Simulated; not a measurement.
# The substitutional impurity Sb_O in TiO2 (Pbcn) at charge −1, part 2 of 2

How does the lattice of TiO2 (Pbcn) respond to Sb_O at charge −1, and which states lie at the filling edge? The model is a cell of 96 host atoms with 1 O taken out and 1 Sb put in.

Plane-wave PAW DFT, r2SCAN; relaxation and single points of a defect supercell at fixed charge in a uniform background.

So far: Set-up; Relaxation, r2SCAN.

## (2) Relaxation, r2SCAN (continued)

Level of this step: plane-wave PAW DFT, r2SCAN; relaxation of all atoms of a defect supercell at fixed charge in a uniform background; PAW set soft_1.

The steps of the relaxation:

```csv
step,energy less that of the first step (eV),largest force component (eV/Å)
1,0.0000,15.9344
2,-7.7342,7.2393
3,-12.4142,2.5117
4,-14.3259,1.2532
5,-14.7327,0.4453
6,-14.8734,0.5188
7,-14.7726,1.6742
8,-14.9999,0.4213
9,-14.9970,0.7858
10,-15.0471,0.2137
11,-15.0724,0.1065
12,-15.0821,0.2980
13,-15.0955,0.0775
14,-15.0742,0.3592
15,-15.1001,0.0510
16,-15.0832,0.2437
17,-15.1022,0.0380
18,-15.0943,0.1509
19,-15.1035,0.0223
20,-15.1041,0.0187
```

Relaxation steps 7, 9, 14, 16, 18 were tried and not accepted.

The atoms that moved most (Å, from the sites as typed, ahead of the random displacement, the mean shift of all atoms taken out):

```csv
atom,dx,dy,dz,length
Ti39,-0.361,0.508,0.214,0.659
Ti62,0.328,-0.358,-0.293,0.568
Sb47,-0.447,-0.303,-0.013,0.540
O44,-0.194,0.302,0.228,0.425
Ti76,0.207,0.098,-0.263,0.349
O6,0.285,0.109,0.059,0.310
Ti1,0.044,-0.217,-0.135,0.259
O82,0.088,-0.099,-0.191,0.232
```

The largest force component ends at 0.0187 eV/Å, within the tolerance of 0.02 eV/Å. The energy fell by 15.10 eV, counted from the randomly displaced start.

Neighbours of Sb47 at the end:

```csv
atom,distance (Å)
O6,2.078
Ti39,2.494
Ti62,2.531
Ti76,2.624
O17,2.636
O19,2.757
O7,2.764
O46,2.768
O36,2.801
```

Among the atoms that came to bonding distance: O6–Sb47 2.08 Å (from 2.90).

## (3) Single point

Defect states can disperse in a cell of this size, so the energy is taken again at a 2×2×2 shifted mesh, on the relaxed structure. This run also reports how far each state near the gap is spread, and the spin density at the nuclei.

The sampling is now a 2×2×2 shifted mesh.

The input, qm1_M2.point/input.yaml:

```yaml
crystal:
  checkpoint: "../qm1_M2.relax.run"
  host: checkpoint
total_charge: -1
basis:
  ecutwfc: 500
  xc_grid: 2
hamiltonian:
  xc: r2scan
  pseudopotentials: { kind: paw, paw: { folder: soft_1 } }
kpoints:
  mp_grid: { grid: [2, 2, 2], shift: [0.5, 0.5, 0.5] }
magnetization:
  spin_polarized: true
  initial_magnetization: 2
  spin_locking: { lock_magnetization: hard }
scf:
  occupations: { method: fermi_dirac, width: 0.01 }
  max_iter: 60
output:
  forces: true
  eigenvalues: true
  charged_corrections:
    epsilon: [8.12, 6.56, 7.66]
    static_epsilon: [96.87, 32.6, 88.33]
    defect_position: [0.385565, 0.559081, 0.540417]
  eigenstates: { localisation: true }
  populations: true
  efg: {}
  band_densities: [{ bands: [v1, v1] }, { bands: [c1, c1] }]
  write_density: true
  write_potential: true
  volumetric_format: npy
checkpoint:
  read: "../qm1_M2.relax.run"
  write: "../qm1_M2.point.run"
  compress: false
  write_wavefunctions: false
  write_every: 100000
```

On the command line:

```
$ dft run input.yaml --threads 8 --pin off --max-ram 15073MiB --backend cpu --events-out ev --progress --plain --runs-dir out
```

Numbers of over 12 decimals in the logs are rounded to 6 here.

The log of the run:

```text
[...]
crystal.checkpoint: the structure is that of <dir>, a `relax` run, at its step 20: its result, under r2scan at a charge of -1 e; 96 atoms read, 0 with a starting moment; crystal.structure_sha256 for this input is
Sb: output.efg is read without spin–orbit coupling, which moves field gradients at and beside such atoms by some per cent and up to a factor of two; PAW files take it under magnetization.noncollinear and magnetization.spin_orbit
[...]
Crystal: 96 atoms, lattice volume = 981.528 Å³
Basis set: ecut = 500 eV, 24899 PW (Γ), exchange–correlation on 144×162×144 points (8 copies of the dense FFT grid, shifted against one another)
Bands: 486, of which v1, the nominal top of the filled ones, is band 389 counted from 1 (388 counted from 0)
Symmetry: 1 space group operations
[...]
k-points: 4 of 8 (time reversal used)
[...]
Stability of the state it starts from, as read at its close in the collinear treatment: not read, because the mixer in use, unlike msr1, does not test its closes by its own steps (another_mixer); its run was given moments
Starting moments: Σ|m| = 2 μB on 96 of 96 sites; this step starts from the density that it was given
[...]
SCF iter  12: F=-122592.839251 eV  HF=-122592.839251 eV  |F-HF|=8.86e-9  |Δ(HF+E_count)|=   7.31e-8  Δρ=9.66e-7 (↑9.42e-7 ↓9.66e-7)  dr2=2.12e-8  dr2_τ=5.36e-10  dr2_m=2.38e-10  M=2.000 μB ∫|m|=2.515 μB  ethr=1.29e-11  ⟨swp⟩=8.4  Hψ=19860  notcnv=0
SCF 1 converged in 12 iterations: F = -122592.839251 eV  dr2 = 2.12e-8
[...]
this state was not tested for a lower state beside it, because the mixer in use, unlike msr1, does not test its closes by its own steps (another_mixer; see scf.mixing.algorithm and scf.lower_state_search)
SCF converged after 12 iterations
Magnetization: 2.0000 μB (390.0000 up, 388.0000 down)
Absolute magnetization: 2.5154 μB (∫|ρ↑−ρ↓|, with the PAW one-centre terms)
[...]
Per-site moments (μB) at R_I (Å): [(0.186187, 0.779383), (0.035631, 0.772454), (0.035649, 0.764713), [... 93 left out ...]
Free energy (F): -122592.839251 eV
[...]
Internal energy: -122592.838555 eV  (E = F + TS)
E sigma→0 (E₀):  -122592.838903 eV
Entropy (-TS):   -0.000696 eV (-0.007 meV/atom)
Fermi energy:    12.054758 (↑ 12.054808, ↓ 11.747066) eV
[...]
--- Forces (eV/Å), atoms counted from 1 ---
  atom   1  Ti     0.00771515    -0.06960493    -0.00151785
  atom   2  Ti     0.00777382    -0.05426417     0.01723911
  [... 3 atoms left out ...]
  atom   6  O     -0.03552683     0.02975227     0.02551650
  [... 12 atoms left out ...]
  atom  19  O     -0.00636137    -0.00955126     0.01517047
  [... 19 atoms left out ...]
  atom  39  Ti     0.00304344     0.02013889    -0.00433356
  [... 1 atom left out ...]
  atom  41  O      0.02760680     0.03363002     0.02130456
  [... 5 atoms left out ...]
  atom  47  Sb    -0.00207417     0.03533225     0.00320424
  [... 6 atoms left out ...]
  atom  54  O      0.02328620    -0.01872451    -0.00507043
  [... 7 atoms left out ...]
  atom  62  Ti     0.00661277    -0.01462580     0.00036701
  [... 13 atoms left out ...]
  atom  76  Ti    -0.08410600    -0.03518568     0.03791654
  [... 7 atoms left out ...]
  atom  84  O      0.03110190    -0.00933254    -0.02392878
  [... 9 atoms left out ...]
  atom  94  O      0.00663035     0.00072235    -0.01362785
  [... 2 atoms left out ...]
  max |Σ_I F_I| component: 2.68e-3 eV/Å
--- PAW observables at the nuclei: V_zz in 10²¹ V/m², potentials from the cell's mean, atoms counted from 1 ---
  [... 10 lines on atoms farther from the defect left out ...]
  atom   6  O  V_zz =    +6.261893   η = 0.3139   by run symmetry: allowed
            electrostatic potential = -625.006188 V   contact ρ = 2156.101210 e/Å³   contact ρ_s (e/Å³): all electrons +0.006374, valence +0.001529
  [... 24 lines on atoms farther from the defect left out ...]
  atom  19  O  V_zz =    -1.961418   η = 0.8986   by run symmetry: allowed
[...]
atom  39  Ti V_zz =    -5.649054   η = 0.3599   by run symmetry: allowed
[...]
atom  41  O  V_zz =    -2.336668   η = 0.6617   by run symmetry: allowed
[...]
atom  47  Sb V_zz =   +75.647015   η = 0.5129   by run symmetry: allowed
[...]
atom  54  O  V_zz =    -2.910476   η = 0.6337   by run symmetry: allowed
[...]
atom  62  Ti V_zz =    -8.581541   η = 0.7588   by run symmetry: allowed
[...]
atom  76  Ti V_zz =    +5.815242   η = 0.6578   by run symmetry: allowed
[...]
atom  84  O  V_zz =    -2.574598   η = 0.4082   by run symmetry: allowed
[...]
atom  94  O  V_zz =    -2.203285   η = 0.7911   by run symmetry: allowed
[...]
F Makov-Payne    = n/a  (the rows are of the electrons' constant alone; dft place-levels tells what screens the charge)
[...]
--- Band table (eV; the first three rows and the last of 8) ---
[...]
[... further k-points left out ...]
--- Löwdin populations: 96 sites ---
  site symbol       q [e]    m [muB]
     0     Ti     10.6045     0.2801
     1     Ti     10.5299     0.0539
  [... 3 atoms left out ...]
     5      O      6.8079    -0.0023
  [... 12 atoms left out ...]
    18      O      6.6834    -0.0023
  [... 19 atoms left out ...]
    38     Ti     10.7895     0.3069
  [... 1 atom left out ...]
    40      O      6.7234    -0.0060
  [... 5 atoms left out ...]
    46     Sb     14.3527    -0.0153
  [... 6 atoms left out ...]
    53      O      6.6957    -0.0007
  [... 7 atoms left out ...]
    61     Ti     10.7371     0.0052
  [... 13 atoms left out ...]
    75     Ti     10.7356     0.0241
  [... 7 atoms left out ...]
    83      O      6.7173    -0.0014
  [... 9 atoms left out ...]
    93      O      6.7364    -0.0012
  [... 2 atoms left out ...]
  spilling = 0.003297 (of n_electrons = 778.000000)
--- Band densities, each state counted as filled ---
  window                                       electrons  max residual (eV)  cut levels
  bands: [v1, v1]                    1.000000 + 1.000000             8.6e-5           0
  bands: [c1, c1]                    1.000000 + 1.000000             9.1e-5           0
```

The job ended after 6.5 min (8 threads of Arm Neoverse V2, shared host; peak memory 9.5 GiB).

In the SCF lines HF is the Harris–Foulkes energy and dr2 the Hartree energy of the density residual, in eV; the loop may stop once dr2 is under the threshold and the program's other checks hold. Hψ counts applications of the Hamiltonian.

Under r2SCAN at a 2×2×2 shifted mesh the largest force component on this structure is 0.11 eV/Å, so it isn't at rest in these settings.

States next to the filling edge at the first k-point, on the run's own zero (eigenstates.tsv). The participation number counts the atoms that a state is spread over, of 96; bands count from 0.

```csv
spin,band,energy (eV),occupation,participation,largest share on,share
down,382,8.687,1.00,47.8,O72,0.05
down,383,8.694,1.00,31.9,O96,0.09
down,384,8.735,1.00,38.1,O53,0.07
down,385,8.800,1.00,34.3,O66,0.08
down,386,10.827,1.00,8.3,Sb47,0.29
down,387,11.347,1.00,8.5,Sb47,0.25
down,388,12.149,0.00,39.6,Ti88,0.05
down,389,12.190,0.00,30.7,Ti40,0.07
down,390,12.195,0.00,32.2,Ti15,0.08
down,391,12.224,0.00,31.5,Ti25,0.08
down,392,12.242,0.00,36.5,Ti88,0.07
up,384,8.738,1.00,38.2,O53,0.07
up,385,8.803,1.00,34.9,O66,0.08
up,386,10.799,1.00,8.6,Sb47,0.28
up,387,11.331,1.00,9.2,Sb47,0.24
up,388,11.699,1.00,8.3,Ti37,0.25
up,389,11.979,1.00,12.7,Ti1,0.19
up,390,12.123,0.00,33.4,Ti15,0.07
up,391,12.132,0.00,34.3,Ti40,0.06
up,392,12.159,0.00,33.2,Ti52,0.07
up,393,12.170,0.00,27.9,Ti25,0.07
up,394,12.200,0.00,34.8,Ti64,0.06
```

Under r2SCAN at the first k-point of a 2×2×2 shifted mesh, the highest filled state is spin up, spread over 13 of 96 atoms, and the lowest empty one, 0.14 eV above it, is spin up, spread over 33 of 96 atoms.

Löwdin populations of the atoms near the centre, and their excess over far atoms of the same element, which can also hold differences between inequivalent host sites (the log counts sites from 0):

```csv
atom,distance from the centre (Å),electrons,excess
Sb47,0.54,14.353,-
Ti76,2.29,10.736,0.200
Ti62,2.46,10.737,0.202
Ti39,2.52,10.789,0.254
O94,2.52,6.736,0.021
O6,2.59,6.808,0.093
O54,2.73,6.696,-0.020
O84,2.79,6.717,0.002
```

The largest moments in the atoms' spheres: Ti37 0.24, Ti39 0.19, Ti1 0.19, Ti52 0.18, Ti38 0.10, Ti28 0.05 μB.

Isotropic hyperfine couplings from the contact spin densities (Fermi contact term with core polarisation, no dipolar part), the largest:

```csv
atom,isotope,distance from the centre (Å),contact spin density (e/Å³),A (MHz)
Sb47,121Sb,0.54,-0.124,-9.9
Ti37,47Ti,4.71,-0.388,7.2
Ti1,47Ti,3.40,-0.280,5.2
Ti52,47Ti,5.55,-0.252,4.7
Ti39,47Ti,2.52,-0.222,4.2
Ti38,47Ti,5.49,-0.146,2.7
O9,17O,4.80,-0.0586,2.6
O44,17O,4.36,-0.0436,2.0
O45,17O,2.91,-0.0331,1.5
Ti28,47Ti,3.92,-0.0738,1.4
```

Spin density in the ac plane at fractional y = 0.559, through the centre, with atoms of Ti and O and Sb within 0.45 Å of it.

Values in units of 1e-2 e/Å³, 13 rows by 16 columns, each cell a mean:
```
 0.2  0.0  0.0  0.0  0.0  0.0  0.0  0.1  0.9  0.3  0.0  0.0  0.0  0.0  0.0  0.1
 0.8  0.3  0.0  0.0  0.0  0.0  0.1  1.0  2.6  0.4  0.0  0.0  0.0  0.0  0.0  0.4
 0.1  0.0 -0.1  0.0  0.0  0.0  0.2  0.4  0.9  0.1  0.0  0.0  0.0  0.0  0.0  0.1
-0.1 -0.7 -0.6  0.0  0.0  0.0  0.0  0.0  0.0 -0.1 -0.1  0.0  0.0  0.0  0.0  0.0
 0.0 -0.2 -0.1  0.0 -0.2 -0.3 -0.1  0.0  0.0 -0.1  0.0  0.0  0.0  0.0  0.0  0.0
 0.0  0.0  0.1  0.1 -0.2 -0.1  0.0  0.0  0.0  0.0  0.0  0.0  0.0 -0.1 -0.2  0.0
 0.1  0.1  0.1  0.1 -0.1 -0.1 -0.1 -0.1  0.0  0.0  0.0  0.0  0.0 -0.1 -0.2  0.0
 1.7  0.4  0.2  0.0  0.0  0.0  0.1  0.4  0.1  0.1  0.0  0.0  0.0  0.1  0.3  1.0
 2.0  0.3  0.1  0.0  0.0  0.1  0.3  0.7  0.7  0.1  0.0  0.0  0.0  0.1  0.6  1.2
 0.0 -0.1 -0.2  0.0  0.0  0.0  0.0  0.0  0.3  0.0 -0.1  0.0  0.0  0.0  0.0  0.0
 0.0 -0.2 -0.2  0.0  0.0  0.0  0.0  0.0  0.0 -0.3 -0.3  0.0  0.0  0.0  0.0  0.0
 0.0  0.0  0.0  0.0  0.0  0.0  0.0  0.0  0.0  0.0  0.0  0.2  0.2  0.0 -0.1  0.0
 0.0  0.0  0.0  0.0  0.0 -0.1 -0.2  0.0  0.0  0.0  0.0  0.1  0.1 -0.1 -0.4 -0.1
```
Columns run along a (9.1 Å), rows up along c (9.8 Å). Atoms in or near the plane, at fractional coordinates: Ti at (0.00, 0.37), O at (0.12, 0.21), O at (0.38, 0.04), Ti at (0.00, 0.88), O at (0.10, 0.71), Sb at (0.34, 0.54), Ti at (0.52, 0.35), O at (0.62, 0.19), O at (0.88, 0.04), Ti at (0.49, 0.87), O at (0.61, 0.70), O at (0.89, 0.54).

Valence density in the ac plane at fractional y = 0.559, through the centre, with atoms of Ti and O and Sb within 0.45 Å of it. It is the smooth field of the valence electrons, not physical close to the nuclei.

Ten even steps from '_' (0.03 × 1e0 e/Å³) to '@' (8.95 × 1e0 e/Å³), each cell a mean:
```
__________________....______________________....__
--..__________________..--::____________________::
%%==________________..++@@**..________________..**
++::________________..==%%**..________________..==
..____________________..::..______________________
__..--::____________________......________________
__--##++..________________..==**--________________
__::==--..________________..==##==..______________
____..______________________..::..________________
______________::--::______________________..::..__
____________..++@@##::__________________..==##==..
______________==%%++..__________________..==**--__
______________..::..______________________......__
::..____________________________________________::
##--____________________--==::________________..++
++::__________________..==**--________________..==
..______________________::--..__________________..
__..::--..__________________......________________
__::**##--__________________::++==..______________
__..==++::__________________--****::______________
____....____________________..::::________________
________________..::::____________________::--..__
________________--##**::________________..++##==..
________________::++++..________________..--++--__
```
Columns run along a (9.1 Å), rows up along c (9.8 Å). Atoms in or near the plane, at fractional coordinates: Ti at (0.00, 0.37), O at (0.12, 0.21), O at (0.38, 0.04), Ti at (0.00, 0.88), O at (0.10, 0.71), Sb at (0.34, 0.54), Ti at (0.52, 0.35), O at (0.62, 0.19), O at (0.88, 0.04), Ti at (0.49, 0.87), O at (0.61, 0.70), O at (0.89, 0.54).

Electrostatic potential energy in the ac plane at fractional y = 0.559, through the centre, with atoms of Ti and O and Sb within 0.45 Å of it. With pseudopotentials it is smooth inside the atoms' cores, unlike the true potential.

Ten even steps from '0' (-31 eV) to '9' (16 eV), each cell a mean:
```
5689999986676789999998676
0268999998631258999999841
0048999998400027999999720
0158999998400037999999730
4578999998631268999999874
8524899999877765799999998
8201599999999710279999999
9412799988999710278889999
9878998656789964687788999
9999985211479999988885369
9999973000268999998861017
8999983100268999999972027
6789986323578889999997566
1378998777875468999999852
0158999999851026899999720
0158999999730015899999730
3578999999852136899999863
7633699999986565699999988
9400289999998830169999999
9611488899999830048999999
9977887889999974478889999
9999988864489999988884359
9999998830049999999961017
8899999940159999999972027
```
Columns run along a (9.1 Å; values clipped at the 3rd and 97th percentile), rows up along c (9.8 Å). Atoms in or near the plane, at fractional coordinates: Ti at (0.00, 0.37), O at (0.12, 0.21), O at (0.38, 0.04), Ti at (0.00, 0.88), O at (0.10, 0.71), Sb at (0.34, 0.54), Ti at (0.52, 0.35), O at (0.62, 0.19), O at (0.88, 0.04), Ti at (0.49, 0.87), O at (0.61, 0.70), O at (0.89, 0.54).

From the caveats of place-levels on the r2SCAN run of this state at a 2×2×2 shifted mesh, each cut to its opening words:

- charge −1 (2 μB): it parts from the run at its places by a charge that spreads by about 2.8 Å along one vector (1.9 Å or more is wide), by its potential at epsilon [8.12, 6.56, [...]
- charge −1 (2 μB): its moments differ from the host's by 2.3 Bohr magnetons in all (their sizes sum to 2.3), and by over 0.25 at 1 of the sites, 1 far from the defect: check that [...]
- charge −1 (2 μB): its displacements don't fall off away from the defect: farther atoms stand 0.053 Å off the host's places
- charge −1 (2 μB): flagged: stability check not made

## (4) Summary of results

```
charge                                                                 : −1
total moment                                                           : 2.00 μB, locked in the input
energy gained in the first finished relaxation of this state as set up : 15.10 eV, from the randomly displaced start
largest displacement from the ideal sites                              : 0.66 Å
neighbours of Sb47                                                     : O 2.08, Ti 2.49, Ti 2.53, Ti 2.62, O 2.64, O 2.76, O 2.76, O 2.77, O 2.80 Å
move of Sb47 off its site                                              : 0.54 Å
highest filled state at the first k-point                              : spin up, spread over 13 of 96 atoms
lowest empty state at the first k-point                                : 0.14 eV above it, spin up, spread over 33 of 96 atoms
largest moment in an atom's sphere                                     : 0.24 μB on Ti37
```

**Reading.** At charge −1 the cell relaxes by 15.10 eV from its start (a figure that depends in part on that start) in its first finished relaxation; after the last one (r2SCAN) atoms stand up to 0.66 Å from the ideal sites; at the first k-point the highest filled state is spread over 13 of 96 atoms and the lowest empty one lies 0.14 eV above it. place-levels (r2SCAN) holds charge −1 at 2 μB (lowest) and 0 μB (0.20 eV over the lowest), and puts (0/−1) at 3.05 eV above the valence top, with a gap of 3.05 eV. The energy fell by 15.104 eV from the randomly displaced start; against the sites as typed, Ti39 ends farthest off, by 0.66 Å, once the mean shift is taken out. Against a neutral run at the same places, place-levels reads the difference in charge as wide (2.81 Å where it is widest against the cell, wide from 1.91 Å); the carrier so read can be that of either run. Under r2SCAN the spin or a carrier reads as spread out; as far as it is, those hyperfine couplings shrink as the cell grows and aren't those of a centre alone. What this leaves open: r2SCAN makes the gap too small and tends to spread out bound carriers; spin–orbit coupling, which can matter with heavy atoms, is left out; force components of up to 0.11 eV/Å remain in a run at the final settings.

[Logs are printed without paths, hosts, clocks, repeated set-up lines and the standing remarks that a program may print on its own settings, such as how far it seeks lower states.]

[Hosts, paths, dates, database ids (printed as entryN), source tags and the programs' standing remarks are cut or masked in the printed files.]

[A defect's name tells the site on which it was built; relaxed atoms can leave that site.]

[For some hosts the program warned that the k-mesh of the response run may be too coarse for force constants and the static dielectric constant; such warnings are not shown here.]
